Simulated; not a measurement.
Entries from a set of simulations; values are calculated unless marked as measured.

### ZrB (Fm-3m): from the cell to its phonons

It takes space group Fm-3m (No. 225, cubic). The conventional cell has a = 4.863 Å, b = 4.863 Å, c = 4.863 Å, α = 90.00°, β = 90.00°, γ = 90.00°. Nearest to Zr lie 6 B at 2.43 Å. Nearest to B lie 6 Zr at 2.43 Å. Farther neighbours are not listed.

```xyz
2
Lattice="0.0000 2.4313 2.4313 2.4313 0.0000 2.4313 2.4313 2.4313 0.0000" Properties=species:S:1:pos:R:3 pbc="T T T"
Zr    0.0000    0.0000    0.0000
B     2.4313    2.4313    2.4313
```

```yaml
method: DFT PBEsol, scalar-relativistic, plane waves, PAW; PAW set soft_1
program: unnamed code
settings_of_one_run: cutoff 420 eV, 16×16×16 k-mesh, 4×4×4 q-mesh, Methfessel-Paxton occupations, smearing width 0.2 eV, PAW set soft 1
cost: 5 runs, 3.3 min in all on 4 threads of Arm Neoverse V2, shared host (the runs of this entry)
notes: With no gap, or one that is small against the smearing, the frequencies hang on the k mesh and the smearing, most of all near Kohn anomalies. The phonon runs are without spin polarisation, although the cell has an odd electron count. The PAW files were made for PBE and serve the other functionals too. These are harmonic frequencies at zero temperature: anharmonic shifts, linewidths and thermal expansion are left out.
space_group_after_relaxation_within_0p01_a: Fm-3m
volume_per_atom: 14.4 Å³
electronic_character: no gap on this mesh
highest_optical_mode_at_the_zone_centre_no_lo_to_term: 443 cm⁻¹
lowest_optical_zone_centre_mode: 443 cm⁻¹
lowest_mode_on_the_q_mesh_acoustic_modes_at_gamma_apart: 98.8 cm⁻¹
highest_frequency_on_the_path_or_at_a_solved_wavevector: 537 cm⁻¹
zero_point_energy_per_atom: 59.1 meV
heat_capacity_at_300_k: 20.2 J/(mol atoms K)
vibrational_entropy_at_300_k: 20.3 J/(mol atoms K)
debye_temperature_second_moment: 650 K
imaginary_modes_on_the_4x4x4_q_mesh: none
```

The structure is a minimum as far as tested: no mode is imaginary at the 8 irreducible wavevectors of the 4×4×4 mesh, and the softest away from the acoustic zeros lies at 99 cm⁻¹. The optical modes at Γ form one degenerate level at 443 cm⁻¹.

[Logs are printed without paths, hosts, clocks, repeated set-up lines and the standing remarks that a program may print on its own settings, such as how far it seeks lower states.]

[Hosts, paths, dates, database ids (printed as entryN), source tags and the programs' standing remarks are cut or masked in the printed files.]
